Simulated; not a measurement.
## EuAsPt: which magnetic order is lowest

Does EuAsPt prefer parallel or opposed moments?

Main program and level: unnamed code; LDA with U = 6 eV on Eu f; plane-wave spin-polarised DFT, collinear, default PAW files, self-consistent single point.

**Measured values to reproduce.**

For EuPtAs, tetragonal LaPtSi-type (Pb-flux-grown single crystal, field-polarised state, 2 K), “Complex magnetic phase diagram in noncentrosymmetric EuPtAs” (2021, arxiv:2111.03879) gives, by isothermal magnetisation: moment (saturated moment per Eu, field along c above 8.2 T) 7 μB [Field-polarised saturation moment along c, not the zero-field ordered moment of the …].

Most raw output is cut from this account.

## Step 1: Starting point

Symmetry: I4_1md, No. 109, tetragonal system. The conventional cell has a = 4.232 Å, b = 4.232 Å, c = 14.946 Å, α = 90.00°, β = 90.00°, γ = 90.00°. Nearest to Eu lie 6 As at 3.23 to 3.28 Å and 6 Pt at 3.24 to 3.27 Å. As has 3 Pt at 2.46 to 2.47 Å and 6 Eu at 3.23 to 3.28 Å nearest. Nearest to Pt lie 3 As at 2.46 to 2.47 Å and 6 Eu at 3.24 to 3.27 Å. Farther neighbours are not listed.

## Step 2: Order 1, typed as ferro ++

A self-consistent run from these starting moments shows which magnetic state they lead to.

All moments start parallel, the simplest order.

input.yaml reads:

```yaml
crystal:
  lattice:
    - [-2.1158131556, 2.1158131556, 7.4732050028]
    - [2.1158131556, -2.1158131556, 7.4732050028]
    - [2.1158131556, 2.1158131556, -7.4732050028]
  atoms:
    - { symbol: Eu, position: [0.74953758, 0.74953758, 0.0], spin: 7.0 }
    - { symbol: Eu, position: [0.49953758, 0.99953758, 0.5], spin: 7.0 }
    - { symbol: As, position: [0.33150603, 0.33150603, 0.0] }
    - { symbol: As, position: [0.08150603, 0.58150603, 0.5] }
    - { symbol: Pt, position: [0.91603045, 0.41603045, 0.5] }
    - { symbol: Pt, position: [0.16603045, 0.16603045, 0.0] }
magnetization:
  spin_polarized: true
kpoints:
  mp_grid: { grid: [14, 14, 14] }
hamiltonian:
  xc: lda
  hubbard:
    sites: [{ species: Eu, l: f, u_eff: 6.0 }]
    projectors: ortho-atomic
scf:
  occupations: { method: fermi_dirac, width: 0.1 }
  lower_state_search: "off"
checkpoint:
  write: ground.run
  compress: false
  write_wavefunctions: false
  write_every: 100000
```

The run is started by

```console
$ dft run input.yaml --threads 8 --pin off --max-ram 15360MiB --backend cpu --events-out ev --progress --plain --runs-dir out
```

Run time: 67 s. Hardware: 8 threads of Intel Xeon 6975P-C (Granite Rapids), shared host; peak memory 3.6 GiB; 8.4 min of CPU time.

Site moment by atom:

```csv
atom,site moment (μB)
Eu1,6.89
Eu2,6.89
As3,-0.02
As4,-0.02
Pt5,-0.03
Pt6,-0.03
```

The run ends ferromagnetic, with moments up to 6.89 μB.

## Step 3: Run 2 (antiferro q=(0,0,1/2) +−+−)

Wavevectors q are in fractions of the reciprocal vectors of the first cell as typed.

Opposed moments come next; the k mesh has the same density, so that energies compare.

The cell is doubled to 12 atoms to hold this order.

input.yaml, the sections that differ from step 2:

```yaml
crystal:
  lattice:
    - [-2.1158131556, 2.1158131556, 7.4732050028]
    - [2.1158131556, -2.1158131556, 7.4732050028]
    - [4.2316263112, 4.2316263112, -14.9464100056]
  atoms:
    - { symbol: Eu, position: [0.74953758, 0.74953758, 0.0], spin: 7.0 }
    - { symbol: Eu, position: [0.74953758, 0.74953758, 0.5], spin: -7.0 }
    - { symbol: Eu, position: [0.49953758, 0.99953758, 0.25], spin: 7.0 }
    - { symbol: Eu, position: [0.49953758, 0.99953758, 0.75], spin: -7.0 }
    - { symbol: As, position: [0.33150603, 0.33150603, 0.0] }
    - { symbol: As, position: [0.33150603, 0.33150603, 0.5] }
    - { symbol: As, position: [0.08150603, 0.58150603, 0.25] }
    - { symbol: As, position: [0.08150603, 0.58150603, 0.75] }
    - { symbol: Pt, position: [0.91603045, 0.41603045, 0.25] }
    - { symbol: Pt, position: [0.91603045, 0.41603045, 0.75] }
    - { symbol: Pt, position: [0.16603045, 0.16603045, 0.0] }
    - { symbol: Pt, position: [0.16603045, 0.16603045, 0.5] }
kpoints:
  mp_grid: { grid: [14, 14, 7] }
# magnetization, hamiltonian, scf, checkpoint: as in step 2
```

Wall time 7.5 min (8 threads); peak memory 15 GiB.

Residual by cycle:

cycle, log10 residual and a bar from the least value:
```
        1        1.5 ##############################
        2        0.8 ###########################
        3       -0.2 ######################
        4       -0.8 ###################
        5       -1.6 ###############
        6       -1.9 ##############
        7       -2.5 ###########
        8       -2.4 ###########
        9       -3.5 ######
       10       -4.1 ###
       11       -4.7
```

The run was cut off at its time limit.

After 11 cycles the residual stands at 1.8e-5.

The program's message: “Error: SIGTERM received: cancelled by the caller after 11 completed SCF iterations”

## Step 4: Run 3 (antiferro +−)

input.yaml, the sections that differ from step 3:

```yaml
crystal:
  lattice:
    - [-2.1158131556, 2.1158131556, 7.4732050028]
    - [2.1158131556, -2.1158131556, 7.4732050028]
    - [2.1158131556, 2.1158131556, -7.4732050028]
  atoms:
    - { symbol: Eu, position: [0.74953758, 0.74953758, 0.0], spin: 7.0 }
    - { symbol: Eu, position: [0.49953758, 0.99953758, 0.5], spin: -7.0 }
    - { symbol: As, position: [0.33150603, 0.33150603, 0.0] }
    - { symbol: As, position: [0.08150603, 0.58150603, 0.5] }
    - { symbol: Pt, position: [0.91603045, 0.41603045, 0.5] }
    - { symbol: Pt, position: [0.16603045, 0.16603045, 0.0] }
kpoints:
  mp_grid: { grid: [14, 14, 14] }
# magnetization, hamiltonian, scf, checkpoint: as in step 3
```

It took 1.8 min on 8 threads; peak memory 6.1 GiB.

Site moment by atom:

```csv
atom,site moment (μB)
Eu1,6.89
Eu2,-6.89
As3,-0.01
As4,0.01
Pt5,0.01
Pt6,-0.01
```

The run ends antiferromagnetic, with moments up to 6.89 μB.

## Step 5: Run 4 (antiferro q=(0,1/2,0) +−+−)

This order needs a doubled cell of 12 atoms.

input.yaml, the sections that differ from step 4:

```yaml
crystal:
  lattice:
    - [-2.1158131556, 2.1158131556, 7.4732050028]
    - [4.2316263112, -4.2316263112, 14.9464100056]
    - [2.1158131556, 2.1158131556, -7.4732050028]
  atoms:
    - { symbol: Eu, position: [0.74953758, 0.37476879, 0.0], spin: 7.0 }
    - { symbol: Eu, position: [0.74953758, 0.87476879, 0.0], spin: -7.0 }
    - { symbol: Eu, position: [0.49953758, 0.49976879, 0.5], spin: 7.0 }
    - { symbol: Eu, position: [0.49953758, 0.99976879, 0.5], spin: -7.0 }
    - { symbol: As, position: [0.33150603, 0.165753015, 0.0] }
    - { symbol: As, position: [0.33150603, 0.665753015, 0.0] }
    - { symbol: As, position: [0.08150603, 0.290753015, 0.5] }
    - { symbol: As, position: [0.08150603, 0.790753015, 0.5] }
    - { symbol: Pt, position: [0.91603045, 0.208015225, 0.5] }
    - { symbol: Pt, position: [0.91603045, 0.708015225, 0.5] }
    - { symbol: Pt, position: [0.16603045, 0.083015225, 0.0] }
    - { symbol: Pt, position: [0.16603045, 0.583015225, 0.0] }
kpoints:
  mp_grid: { grid: [14, 7, 14] }
# magnetization, hamiltonian, scf, checkpoint: as in step 4
```

Wall time 6.3 min (8 threads); peak memory 14 GiB; 38 min of CPU time.

The run ends antiferromagnetic, with moments up to 6.90 μB, 0.328 meV an atom below the first run in free energy.

## Step 6: Run 5 (antiferro q=(1/2,1/2,1/2) +−+−)

The cell is doubled to 12 atoms to hold this order.

This run holds the same structure in another cell (a 8.050 → 16.100 Å, b 16.100 → 14.946 Å, c 8.050 → 4.232 Å, α 149.5 → 90.0°, β 149.5 → 74.8°, γ 43.6 → 21.8°).

input.yaml, the sections that differ from step 5:

```yaml
crystal:
  lattice:
    - [-4.2316263112, 4.2316263112, 14.9464100056]
    - [0.0, 0.0, 14.9464100056]
    - [0.0, 4.2316263112, 0.0]
  atoms:
    - { symbol: Eu, position: [0.0, 0.74953758, 0.0], spin: 7.0 }
    - { symbol: Eu, position: [0.5, 0.74953758, 0.0], spin: -7.0 }
    - { symbol: Eu, position: [0.5, 0.99953758, 0.5], spin: 7.0 }
    - { symbol: Eu, position: [0.0, 0.99953758, 0.5], spin: -7.0 }
    - { symbol: As, position: [0.0, 0.33150603, 0.0] }
    - { symbol: As, position: [0.5, 0.33150603, 0.0] }
    - { symbol: As, position: [0.5, 0.58150603, 0.5] }
    - { symbol: As, position: [0.0, 0.58150603, 0.5] }
    - { symbol: Pt, position: [0.0, 0.41603045, 0.5] }
    - { symbol: Pt, position: [0.5, 0.41603045, 0.5] }
    - { symbol: Pt, position: [0.0, 0.16603045, 0.0] }
    - { symbol: Pt, position: [0.5, 0.16603045, 0.0] }
kpoints:
  mp_grid: { grid: [7, 14, 14] }
# magnetization, hamiltonian, scf, checkpoint: as in step 5
```

Wall time 2.8 min (8 threads); peak memory 12 GiB; 21 min of CPU time.

The run ends antiferromagnetic, with moments up to 6.89 μB.

## Step 7: The states side by side

Lowest of the starts tried; no proof of the ground state. Ranking, by row:

```csv
typed order,final state,order kept,energy over the lowest (meV an atom),energy (meV a magnetic atom),largest moment (μB),net moment (μB a cell),atoms
"antiferro q=(0,1/2,0) +-+-",antiferromagnetic,yes,0,0,6.897,0,12
antiferro +-,antiferromagnetic,yes,0.327,0.98,6.894,0,6
ferro ++,ferromagnetic,yes,0.328,0.984,6.891,13.96,6
"antiferro q=(1/2,1/2,1/2) +-+-",antiferromagnetic,yes,0.337,1.012,6.894,0,12
```

## Step 8: What came out

```yaml
lowest_state_found: antiferromagnetic (typed antiferro q=(0,1/2,0) +−+−)
largest_site_moment_in_that_state: 6.90 μB
net_moment_a_cell_in_that_state: 0 μB
next_state: antiferromagnetic, 0.980 meV a magnetic atom higher
```

In words: Of the runs that finished, the antiferromagnetic state from the start «antiferro q=(0,1/2,0) +−+−» lies lowest, with moments up to 6.90 μB, 0.98 meV a magnetic atom below the next, another antiferromagnetic state. The two lowest states lie so close that the mesh, the functional or spin–orbit coupling could swap them. The moments on Eu change by no more than 1 % between the orders, so they keep their size. Not in the ranking, since the run did not finish: «antiferro q=(0,0,1/2) +−+−». These are free energies at a smearing of 0.1 eV; extrapolated to zero width the step to the next state is 1.14 meV a magnetic atom.

To bear in mind: Only free energies at a smearing of 0.1 eV are compared; with states at the Fermi level the differences shift at zero width. Only 4 distinct end states were reached, which is no proof of the ground state: further patterns and wavevectors are not in the ranking. Computed site moments are spin alone, and a bulk measurement is set against the net moment of the parallel state; measured ones hold the orbital part as well. The cell is a computed entry of a database, at its computed volume; whether it is the phase that this substance takes at low temperature was not checked, so the results belong to this structure alone. The program's own search for lower states was off in the run that this rests on. The 4f shell is half filled, so it carries no orbital moment to first order.

Computed beside measured:

| quantity | measured | LDA with U = 6 eV on Eu f |
| --- | --- | --- |
| moment (net of the parallel state, a Eu) (μB) | 7 | 6.98 (-0.3 %) |

Measured values from arxiv:2111.03879 (2021).

**Verdict.** The moment is off by -0.3 %. No cell relaxation is part of this session.

[Logs and program files are shortened in this print: banners, set-up blocks, solver, clock and traceback lines can be left out without a mark of their own.]

[Logs are printed without paths, hosts, clocks, repeated set-up lines and the standing remarks that a program may print on its own settings, such as how far it seeks lower states.]

[Hosts, paths, dates, database ids (printed as entryN), source tags and the programs' standing remarks are cut or masked in the printed files.]

[Where a cell is said to come from a database of computed structures, the database is the Materials Project.]
